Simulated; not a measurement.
# PbS (Galena, Fm-3m): phonons and vibrational spectra, part 2 of 2

How does PbS (Galena, Fm-3m) vibrate, and is this structure a minimum?

DFT PBE, scalar-relativistic, plane waves, PAW; PAW set soft_1.

So far. Step 3 (Relaxing to small forces for the phonons): The forces vanish by symmetry and the pressure is -0.002 GPa, within the tolerances set. The cell now holds 27.12 Å³/atom. The relaxed cell has a = 6.009 Å (conventional setting).

The database entry behind the starting cell differs from later determinations by our own check (about 0.1 % short), so it need not match the best structure at ambient conditions.

In doubt: the program warns that the response may not be converged on this k-mesh, which bears on the force constants and all frequencies.

## 4. Modes at Γ

The zone centre is the only wavevector solved here; it holds the modes that light can see, as far as symmetry allows. The response to a homogeneous field gives the Born charges and the dielectric tensor.

File input.yaml:

```yaml
crystal:
  lattice:
    - [0.0, 3.0045684601, 3.0045684601]
    - [3.0045684601, 0.0, 3.0045684601]
    - [3.0045684601, 3.0045684601, 0.0]
  atoms:
    - { symbol: Pb, position: [0.0, 0.0, 0.0] }
    - { symbol: S, position: [0.5, 0.5, 0.5] }
kpoints:
  mp_grid: { grid: [10, 10, 10] }
hamiltonian:
  xc: pbe
  pseudopotentials: { kind: paw, paw: { folder: soft_1 } }
scf:
  occupations: { method: fixed }
output:
  eigenvalues: true
phonons:
  method: dfpt
  dielectric: true
  rigid_motions: translations
```

Command:

```
> dft run input.yaml --threads 4 --pin off --max-ram 7168MiB --backend cpu --events-out ev --progress --plain --runs-dir out
```

Numbers of over 12 decimals in the logs are rounded to 6 here.

What it wrote:

```text
[...]
Crystal: 2 atoms, lattice volume = 54.247 Å³
Basis set: ecut = 420 eV, 1067 PW (Γ), exchange–correlation on 60×60×60 points (8 copies of the dense FFT grid, shifted against one another)
Bands: 14, of which v1, the nominal top of the filled ones, is band 10 counted from 1 (9 counted from 0)
Symmetry: 48 space group operations
k-points: 102 of 1000 (irreducible under 8 space group operations, time reversal used)
[...]
SCF iter   1: F=—  HF=-12812.300456 eV  |F-HF|=—  |Δ(HF+E_count)|=         —  Δρ=3.14e-2  dr2=1.22e0  ethr=3.10e-3  ⟨swp⟩=4.9  Hψ=7139  notcnv=0  defer=178
[...]
SCF iter   9: F=-12811.990522 eV  HF=-12811.990522 eV  |F-HF|=1.82e-12  |Δ(HF+E_count)|=  2.33e-10  Δρ=1.21e-7  dr2=7.61e-12  ethr=1.00e-12  ⟨swp⟩=7.7  Hψ=10612  notcnv=0
SCF 1 converged in 9 iterations: F = -12811.990522 eV  dr2 = 7.61e-12
[...]
NSCF: frozen V_eff on 2 k-points
DFPT response loops at Γ: preconditioner auto → none (the input reference at scf.mixing.eps_inf says where Resta's filter doesn't serve); β = 0.50; Broyden in place of MSR1
── the response to a field inside a basis, on 12×12×12 k-points: an SCF that follows is theirs, and a resumed run solves both again ──
Bands: 11, of which v1, the nominal top of the filled ones, is band 10 counted from 1 (9 counted from 0)
k-points: 182
[...]
Eigensolver: Dense (182 Hₖ)
SCF iter   1: F=—  HF=-12811.988628 eV  |F-HF|=—  |Δ(HF+E_count)|=         —  Δρ=1.16e-4  dr2=1.42e-6  ethr=1.00e-1
[...]
SCF iter   4: F=-12811.988629 eV  HF=-12811.988629 eV  |F-HF|=1.87e-10  |Δ(HF+E_count)|=   1.17e-9  Δρ=3.73e-6  dr2=4.75e-9  ethr=5.33e-10
SCF 1 converged in 4 iterations: F = -12811.988629 eV  dr2 = 4.75e-9
[...]
WARN: field response: ε∞ stands inside a basis, on 12×12×12 points; the force constants stand on the 10×10×10 k-mesh, whose period is 11.46 times the interband length at k = (0.0000, 0.0000, -0.5000), direct gap 0.501 eV, under 14: take them and everything formed from them as unconverged, and compare with a denser kpoints.mp_grid
SCF converged after 9 iterations
Free energy (F): -12811.990522 eV
[...]
Internal energy: -12811.990522 eV  (E = F + TS)
E sigma→0 (E₀):  -12811.990522 eV
Fermi energy:    7.919733 eV
[...]
--- Band table (eV; the first three rows and the last of 102) ---
  k-point 0: bands = [... 6 lower, 1.8528, 5.9772, 5.9772, 5.9772, 13.0598, 13.0598, 13.0598, 14.7606]
  k-point 1: bands = [... 6 lower, 1.5928, 6.0020, 6.0020, 6.1693, 12.2333, 12.5591, 12.5591, 14.7180]
  k-point 2: bands = [... 6 lower, 0.9629, 6.0744, 6.0744, 6.6073, 10.9282, 11.6417, 11.6417, 14.7209]
  k-point 101: bands = [... 6 lower, 0.2028, 3.5855, 4.0910, 6.7034, 10.5540, 12.3951, 12.8376, 15.2294]
--- Phonons (Γ-DFPT): 2 representative perturbations + reference, on 102 of 1000 k-points (Σ response iterations 6) ---
  k mesh reduced under 8 symmetry operations, with k and −k counted as one. Each operation leaves every solved perturbation unchanged. A smaller set is not considered because the run solves the response to a homogeneous field
  ASR residual: 6.295e-5 → 0.000e0 eV/Å²; symmetrization residual: 7.705e-6 eV/Å²
  ASR residual per site (eV/Å²): 6.29e-5 8.65e-6
  Γ frequencies (cm⁻¹): 0.00 0.00 0.00 41.41 41.41 41.41
  ε∞ (high-frequency dielectric tensor):
       15.768043     0.000000     0.000000
        0.000000    15.768043    -0.000000
        0.000000    -0.000000    15.768043
  ε⁰ (static dielectric tensor: ions relaxed, cell fixed):
      384.294151    -0.000000    -0.000000
       -0.000000   384.294151     0.000000
       -0.000000     0.000000   384.294151
  ε⁰ − ε∞ (ionic part):
      368.526108    -0.000000    -0.000000
       -0.000000   368.526108     0.000000
       -0.000000     0.000000   368.526108
  softest optical mode at Γ: 41.41 cm⁻¹; the repairs (sum rule, projections) moved no ω² at Γ by more than (0.69 cm⁻¹)²
  Born effective charges Z* (e; rows j = field, columns β = displacement):
    site 0:
         4.39794    0.00000   -0.00000
        -0.00000    4.39794    0.00000
         0.00000   -0.00000    4.39794
    site 1:
        -4.39794   -0.00000    0.00000
         0.00000   -4.39794   -0.00000
        -0.00000    0.00000   -4.39794
  Z* charge neutrality: 3.776e-3 e pre-enforcement
  solved inside a basis spanned on kpoints, on 12×12×12 k-points transformed towards the longest dipole: ε∞ is read to err by 5.7e-2, Z* by 2.0e-2 e (field_mesh: kpoints solves on kpoints); Z* is corrected for what the basis lacks
  optical modes at Γ without the LO–TO term, one row a degenerate level:
      ω (cm⁻¹)  modes    IR ((D/Å)²/amu)
         41.41      3            48.2169
  optical modes at Γ + LO–TO along q̂ = [1.0000, 0.0000, 0.0000]:
      ω (cm⁻¹)  modes    IR ((D/Å)²/amu)
         41.41      2            32.1446
        204.43      1            16.0723
  optical modes at Γ + LO–TO along q̂ = [0.0000, 1.0000, 0.0000]:
      ω (cm⁻¹)  modes    IR ((D/Å)²/amu)
         41.41      2            32.1446
        204.43      1            16.0723
  optical modes at Γ + LO–TO along q̂ = [0.0000, 0.0000, 1.0000]:
      ω (cm⁻¹)  modes    IR ((D/Å)²/amu)
         41.41      2            32.1446
        204.43      1            16.0723
```

The job ended after 56 s (4 threads of Intel Xeon at 2.50GHz (Skylake/Cascade Lake), shared host; peak memory 0.77 GiB; 2.9 min of CPU time).

In the SCF lines HF is the Harris–Foulkes energy and dr2 the Hartree energy of the density residual, in eV; the loop may stop once dr2 is under the threshold and the program's other checks hold. Hψ counts applications of the Hamiltonian.

This step gave:

| Item | Value |
| --- | --- |
| sum-rule residual before enforcement | 6.29e-5 eV/Å² |
| miss of the charge sum rule | 0.003776 e |
| estimated error of the dielectric tensor | 0.05745 |
| estimated error of the Born charges | 0.01986 e |
| point group | m-3m |
| highest optical mode at the zone centre (no LO-TO term) | 41.41 cm⁻¹ |
| lowest optical zone-centre mode | 41.41 cm⁻¹ |
| mean high-frequency dielectric constant | 15.77 |
| largest Born charge (third of the trace) | 4.398 e |
| mean static dielectric constant | 384.3 |
| top of the zone-centre spectrum with the field | 204.4 cm⁻¹ |

Without the LO-TO term. Patterns of degenerate modes are one choice out of their space. The modes at Γ (shares of kinetic energy by element, %):

```tsv
mode	frequency (cm⁻¹)	symmetry	Pb %	S %
1	0.0	acoustic	87	13
2	0.0	acoustic	87	13
3	0.0	acoustic	87	13
4	41.4	T1u	13	87
5	41.4	T1u	13	87
6	41.4	T1u	13	87
```

Displacements in mode 6 (41.4 cm⁻¹), the largest set to 1:
```
Pb1 -0.15  0.02  0.00
S2   1.00 -0.15  0.00
```

Optical modes at the zone centre, without and with the macroscopic field of the longitudinal modes; each column is sorted by frequency, so a row need not hold one and the same mode. Modes with and without the field, by row:

```tsv
rank among optical modes	no field (cm⁻¹)	q along (1, 0, 0) (cm⁻¹)
1	41.4	41.4
2	41.4	41.4
3	41.4	204.4
```

Born charge (rows field, columns displacement) (e), principal values of the symmetric part by kind of site:

```tsv
atom	atoms with these values	low	middle	high	mean
Pb1	1	4.40	4.40	4.40	4.40
S2	1	-4.40	-4.40	-4.40	-4.40
```

In full for S2:

```
-4.40  0.00  0.00
 0.00 -4.40  0.00
 0.00  0.00 -4.40
```

High-frequency dielectric tensor:

```
15.77  0.00  0.00
 0.00 15.77  0.00
 0.00  0.00 15.77
```

Static dielectric tensor (ions relaxed, fixed cell):

```
384.3   0.0   0.0
  0.0 384.3   0.0
  0.0   0.0 384.3
```

Transverse modes. Infrared lines, with heights relative to the strongest:

```tsv
position (cm⁻¹)	label	relative intensity
41	T1u	100
```

Before it was imposed, the acoustic sum rule was missed by 6.3e-5 eV/Å² and the charge sum rule by 0.0038 e. Small misses are needed for a sound result but don't prove that mesh and cutoff are converged. The lowest optical mode is real, 41.4 cm⁻¹.

The log warns of the k mesh: “the force constants stand on the 10×10×10 k-mesh, whose period is 11.46 times the interband length at k = (0.0000, 0.0000, -0.5000), direct gap 0.501 eV, under 14: take them and everything formed from them as unconverged”.

## 5. Results

```
space group after relaxation (within 0.01 Å)            : Fm-3m
volume per atom                                         : 27.1 Å³
gap on the k-mesh                                       : 0.501 eV
highest optical mode at the zone centre (no LO-TO term) : 41.4 cm⁻¹
top of the zone-centre spectrum with the field          : 204 cm⁻¹
lowest optical zone-centre mode                         : 41.4 cm⁻¹
mean high-frequency dielectric constant                 : 15.8
mean static dielectric constant                         : 384
largest Born charge (third of the trace)                : 4.40 e
imaginary modes at Γ (the only wavevector solved)       : none
```

In words: The structure is stable against zone-centre distortions, since no mode there is imaginary; other wavevectors were not solved, so zone-boundary instabilities are untested. Without the field, the optical modes at Γ form one degenerate level at 41 cm⁻¹. No dispersion was computed. The highest mode in this list at Γ, 41.4 cm⁻¹, is mostly motion of S (87 % of the kinetic energy). With the macroscopic field of the longitudinal modes the top of the zone-centre spectrum lies at 204 cm⁻¹, against 41 cm⁻¹ without it. Lattice motion raises the mean dielectric constant from 15.77 to 384.3. The strongest infrared line is at 41 cm⁻¹. With the field response the log warns that the k mesh is coarse for the force constants too, so the frequencies may not be converged. Spin-orbit coupling is left out, which can matter for the heavy elements here. These are harmonic frequencies at zero temperature: anharmonic shifts, linewidths and thermal expansion are left out.

[Logs are printed without paths, hosts, clocks, repeated set-up lines and the standing remarks that a program may print on its own settings, such as how far it seeks lower states.]

[Hosts, paths, dates, database ids (printed as entryN), source tags and the programs' standing remarks are cut or masked in the printed files.]
